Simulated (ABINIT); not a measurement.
# Quasiparticle gap of AlN (P6_3/mmc) in ABINIT, part 3 of 3

How does a plane-wave GW calculation on AlN (P6_3/mmc) run from the first input to the gap?

ABINIT 10.8.3; LDA and many-body steps on it, plane waves. Known limits of the many-body steps: not at the basis limit; coarse k mesh.

So far. Step 3 (Bands along the symmetry lines): The gap is 3.298 eV, as in the run before at this level. Step 4 (Empty states on the mesh, 3×3×2 mesh, 28 bands): On this mesh the gap is 3.298 eV.

**5. Screening, 3×3×2 mesh, 24 bands, screening to 87.1 eV**

The RPA dielectric matrix is built and inverted for each q.

This step: RPA screening on LDA, plane waves, norm-conserving pseudopotentials.

File run.abi:

```
acell 3*1.0 Angstrom
rprim 
  3.312115741816 -0.000000000004 0.000000000000
  -1.656057870905 2.868376372688 0.000000000000
  0.000000000000 0.000000000000 4.187563000000
ntypat 2
znucl 13 7
natom 4
typat 1 1 2 2
xred 
  0.333333333333 0.666666666667 0.750000000000
  0.666666666667 0.333333333333 0.250000000000
  0.333333333333 0.666666666667 0.250000000000
  0.666666666667 0.333333333333 0.750000000000
pp_dirpath "pseudos"
pseudos "Al.upf, N.upf"
ecut 36
ngkpt 3 3 2
nshiftk 1
shiftk 0 0 0
kptopt 1
chksymbreak 0
istwfk *1
occopt 1
irdwfk 1
optdriver 3
nband 24
ecuteps 3.2
inclvkb 2
awtr 1
symchi 1
indata_prefix "in"
outdata_prefix "out"
tmpdata_prefix "tmp"
```

On the command line:

```bash
> OMP_NUM_THREADS=1 mpirun -n 4 abinit run.abi > log
```

Numbers of over 12 decimals in the logs are rounded to 6 here.

The program printed:

```text
.Version 10.8.3 of ABINIT. v10.8.2 released Aug 2026.

 Symmetries : space group P6_3/m m c (#194); Bravais hP (primitive hexag.)
[... echo of the input left out ...]
== DATASET  1 ==================================================================
-   mpi_nproc: 4, omp_nthreads: 1 (-1 if OMP is not activated)

--- !DatasetInfo
iteration_state: {dtset: 1, }
dimensions: {natom: 4, nkpt: 6, mband: 24, nsppol: 1, nspinor: 1, nspden: 1, mpw: 2794, }
cutoff_energies: {ecut:  36.0, pawecutdg:  -1.0, }
electrons: {nelect:   1.60000000E+01, charge:   0.00000000E+00, occopt:   1.00000000E+00, tsmear:   1.00000000E-02, }

 SCREENING: Calculation of the susceptibility and dielectric matrices

 Based on a program developped by R.W. Godby, V. Olevano, G. Onida, and L. Reining.
 Incorporated in ABINIT by V. Olevano, G.-M. Rignanese, and M. Torrent.
.Using double precision arithmetic ; gwpc =  8

[... cell and pseudopotentials left out ...]
--------------------------------------------------------------------------------

 ==== K-mesh for the wavefunctions ====
 Number of points in the irreducible wedge :     6
[... list of points left out ...]
 Together with 24 symmetry operations and time-reversal symmetry
 yields    18 points in the full Brillouin Zone.

 ==== Q-mesh for the screening function ====
 Number of points in the irreducible wedge :     6
[... list of points left out ...]
 Together with 24 symmetry operations and time-reversal symmetry
 yields    18 points in the full Brillouin Zone.

 setmesh: FFT mesh size selected  =    24x   24x   30
          total number of points  =        17280

 vcoul_init : cutoff-mode = AUXILIARY_FUNCTION
 q-points for optical limit:   1
     1)      0.000010    0.000020    0.000030

- screening: taking advantage of time-reversal symmetry
- Maximum band index for partially occupied states nbvw = 8
- Remaining bands to be divided among processors   nbcw = 16
- Number of bands treated by each node ~4

 Number of electrons calculated from density =   16.0000; Expected =   16.0000
 average of density, n =  0.059596
 r_s =    1.5882
 omega_plasma =   23.5486 [eV]

 calculating chi0 at frequencies [eV] :
  1    0.000000E+00    0.000000E+00
  2    0.000000E+00    2.354864E+01

--------------------------------------------------------------------------------
  q-point number  1        q = ( 0.000000, 0.000000, 0.000000) [r.l.u.]
--------------------------------------------------------------------------------
[... chi0 elements left out ...]
 For q-point:  0.000010 0.000020 0.000030
  dielectric constant =   4.8932
  dielectric constant without local fields =   5.2322

  Average fulfillment of the sum rule on Im[epsilon] for q-point    1 :     30.82  [%]
[... wings left out ...]
  q-point number  2        q = ( 0.333333, 0.000000, 0.000000) [r.l.u.]
--------------------------------------------------------------------------------
[... chi0 elements left out ...]
  Average fulfillment of the sum rule on Im[epsilon] for q-point    2 :     49.18  [%]

 [... 4 further q-points ...]
```

Elapsed: 3 s, on 4 MPI ranks of Arm Neoverse V1, shared host; peak memory 0.1 GiB; 12 s of CPU time.

Numbers from this step:

- ε∞ with local fields, on this mesh, along the program's q direction: 4.893
- the same without local fields: 5.232
- plasma frequency: 23.55 eV
- plane waves in the screening matrix: 73

Local fields lower ε∞ by 6 %. On a Γ-centred mesh this coarse the value itself is usually too large, while a short band sum pulls it down.

**6. Self-energy, 3×3×2 mesh, 24 bands, screening to 87.1 eV**

The self-energy is evaluated for the states that the input lists, and the levels follow from it, in one-shot runs by the linearised quasiparticle equation.

This step: G0W0 on LDA, plane waves, norm-conserving pseudopotentials.

run.abi, as its differences from that of step 5:

```diff
@@ -25,8 +25,15 @@
 irdwfk 1
-optdriver 3
+optdriver 4
 nband 24
+gwcalctyp 0
+ecutsigx 36
+symsigma 1
+nkptgw 1
+kptgw 
+  0.0000000000 0.0000000000 0.0000000000
+bdgw 
+  6 10
 ecuteps 3.2
-inclvkb 2
-awtr 1
-symchi 1
+irdscr 1
+ppmodel 1
 indata_prefix "in"
```

The program printed:

```text
.Version 10.8.3 of ABINIT. v10.8.2 released Aug 2026.

 Symmetries : space group P6_3/m m c (#194); Bravais hP (primitive hexag.)
[... echo of the input left out ...]
== DATASET  1 ==================================================================
-   mpi_nproc: 4, omp_nthreads: 1 (-1 if OMP is not activated)

--- !DatasetInfo
iteration_state: {dtset: 1, }
dimensions: {natom: 4, nkpt: 6, mband: 24, nsppol: 1, nspinor: 1, nspden: 1, mpw: 2794, }
cutoff_energies: {ecut:  36.0, pawecutdg:  -1.0, }
electrons: {nelect:   1.60000000E+01, charge:   0.00000000E+00, occopt:   1.00000000E+00, tsmear:   1.00000000E-02, }

 SIGMA: Calculation of the GW corrections

 Based on a program developped by R.W. Godby, V. Olevano, G. Onida, and L. Reining.
 Incorporated in ABINIT by V. Olevano, G.-M. Rignanese, and M. Torrent.
.Using double precision arithmetic ; gwpc =  8

[... cell and pseudopotentials left out ...]
--------------------------------------------------------------------------------

 ==== K-mesh for the wavefunctions ====
 Number of points in the irreducible wedge :     6
[... list of points left out ...]
 Together with 24 symmetry operations and time-reversal symmetry
 yields    18 points in the full Brillouin Zone.

 ==== Q-mesh for screening function ====
 Number of points in the irreducible wedge :     6
[... list of points left out ...]
 Together with 24 symmetry operations and time-reversal symmetry
 yields    18 points in the full Brillouin Zone.

 vcoul_init : cutoff-mode = AUXILIARY_FUNCTION
 q-points for optical limit:   1
     1)      0.000010    0.000020    0.000030
 setmesh: FFT mesh size selected  =    36x   36x   48
          total number of points  =        62208

 Number of electrons calculated from density =   16.0000; Expected =   16.0000
 average of density, n =  0.059596
 r_s =    1.5882
 omega_plasma =   23.5486 [eV]

 === KS Band Gaps ===
  >>>> For spin  1
   Minimum direct gap =   3.2978 [eV], located at k-point      :   0.0000  0.0000  0.0000
   Fundamental gap    =   3.2978 [eV], Top of valence bands at :   0.0000  0.0000  0.0000
                                       Bottom of conduction at :   0.0000  0.0000  0.0000
 SIGMA fundamental parameters:
 PLASMON POLE MODEL  1
 number of plane-waves for SigmaX                 2763
 number of plane-waves for SigmaC and W             73
 number of plane-waves for wavefunctions          2763
 number of bands                                    24
 number of independent spin polarizations            1
 number of spinorial components                      1
 number of k-points in IBZ                           6
 number of q-points in IBZ                           6
 number of symmetry operations                      24
 number of k-points in BZ                           18
 number of q-points in BZ                           18
 number of frequencies for dSigma/dE                 9
 frequency step for dSigma/dE [eV]                0.25
 number of omega for Sigma on real axis              0
 max omega for Sigma on real axis  [eV]           0.00
 zcut for avoiding poles [eV]                     0.10

 EPSILON^-1 parameters (SCR file):
 dimension of the eps^-1 matrix on file             73
 dimension of the eps^-1 matrix used                73
 number of plane-waves for wavefunctions          2763
 number of bands                                    24
 number of q-points in IBZ                           6
 number of frequencies                               2
 number of real frequencies                          1
 number of imag frequencies                          1

 matrix elements of self-energy operator (all in [eV])

 Perturbative Calculation

--- !SelfEnergy_ee
iteration_state: {dtset: 1, }
kpoint     : [   0.000,    0.000,    0.000, ]
spin       : 1
KS_gap     :    3.298
QP_gap     :    4.409
Delta_QP_KS:    1.111
data: !SigmaeeData |
     Band     E0 <VxcDFT>   SigX SigC(E0)      Z dSigC/dE  Sig(E)    E-E0       E
        6   5.877 -16.550 -20.610   4.123   0.798  -0.253 -16.500   0.050   5.927
        7   5.877 -16.550 -20.610   4.123   0.798  -0.253 -16.500   0.050   5.927
        8   7.479 -17.371 -20.916   3.926   0.799  -0.251 -17.066   0.305   7.784
        9  10.777 -12.544  -7.617  -3.213   0.826  -0.210 -11.128   1.416  12.193
       10  11.740 -10.531  -5.315  -3.369   0.838  -0.194  -8.984   1.547  13.287

== END DATASET(S) ==============================================================
================================================================================

 -outvars: echo values of variables after computation  --------
           etotal      0.0000000000E+00
            nband          24
             nkpt           6
          spgroup         194
 [... the other variables as echoed above ...]

 Calculation completed.
```

Elapsed: 2.4 s, on 4 MPI ranks; peak memory 0.11 GiB; 9.1 s of CPU time.

Numbers from this step:

* G0W0 gap on the points computed: 4.409 eV
* starting gap on the mesh: 3.298 eV
* k of the valence top: 0, 0, 0
* k of the conduction bottom: 0, 0, 0
* Z at the valence top: 0.799
* Z at the conduction bottom: 0.826
* least direct G0W0 gap on the computed points: 4.409 eV

The gap on the mesh goes from 3.30 eV to 4.41 eV, a correction of +1.11 eV.

Limits: finite bands, cutoff and mesh; coarse k mesh. v1 is the top filled band, c1 the lowest empty one. Levels before and after the correction, in eV, zero at the valence-band top of each column:

```
           conduction bottom  valence top
Kohn-Sham               3.30         0.00
     G0W0               4.41         0.00
```

```
             level  energy (eV)
Kohn-Sham  Γ v3-v2       -1.602
Kohn-Sham     Γ v1        0.000
Kohn-Sham     Γ c1        3.298
Kohn-Sham     Γ c2        4.261
     G0W0  Γ v3-v2       -1.857
     G0W0     Γ v1        0.000
     G0W0     Γ c1        4.409
     G0W0     Γ c2        5.503
```

**7. Where the time went**

Times are wall times on 4 MPI ranks of Arm Neoverse V1, shared host, good to a factor of about two.

```
                          step   time  share  memory (GiB)
                  ground state   10 s   28 %          0.29
bands along the symmetry lines   16 s   44 %          0.29
      empty states on the mesh  4.8 s   13 %          0.24
                     screening    3 s    8 %           0.1
                   self-energy  2.4 s    7 %          0.11
```

**8. Results**

| Item | Value |
| --- | --- |
| LDA gap | 3.30 eV, direct |
| G0W0 gap on the mesh | 4.41 eV |
| GW settings | 3×3×2 mesh, 24 bands, screening to 87.1 eV, Godby-Needs plasmon pole |
| known limits | not at the basis limit; coarse k mesh |

**Reading.** G0W0 moves the gap on the mesh from 3.30 eV to 4.41 eV (+1.11 eV), with Z of 0.80 and 0.83 at the edges. Local fields lower the RPA ε∞ on this mesh from 5.23 to 4.89; a Γ-centred mesh this coarse tends to raise both, most where the direct gap is narrow, while a short band sum lowers them. Only 1 of the mesh's irreducible points was corrected, so a valley elsewhere could overtake. The dearest step here is «bands along the symmetry lines». Bands and cutoff are finite, so the gap is not at the basis limit. The miss can reach some tenths of an eV and take either sign; the mesh is an error of its own. In the G0W0 run levels were corrected at 1 k point alone, so a gap called «on the mesh» is the least over those, and an edge elsewhere would be missed. The 3×3×2 mesh is coarse for this cell, which bears on the long-range parts of exchange and screening.

[Paths, hosts, dates, memory and timing lines, banners, echoed tables and standing remarks are left out of the program output.]

[Logs are printed without paths, hosts, clocks, repeated set-up lines and the standing remarks that a program may print on its own settings, such as how far it seeks lower states.]

[Runs of the session that timed out or met a known fault of the program may be left out.]

[Hosts, paths, dates, database ids (printed as entryN), source tags and the programs' standing remarks are cut or masked in the printed files.]

[G0W0 gaps are taken among the corrected bands and points alone; a level outside them can change the order at an edge.]

[Where the unnamed code stands beside ABINIT at settings called matched, ABINIT's density can come from a denser mesh and the files from another edition; pairs whose starting gaps differed by over 0.03 eV were left out, so agreement reads better than it is.]
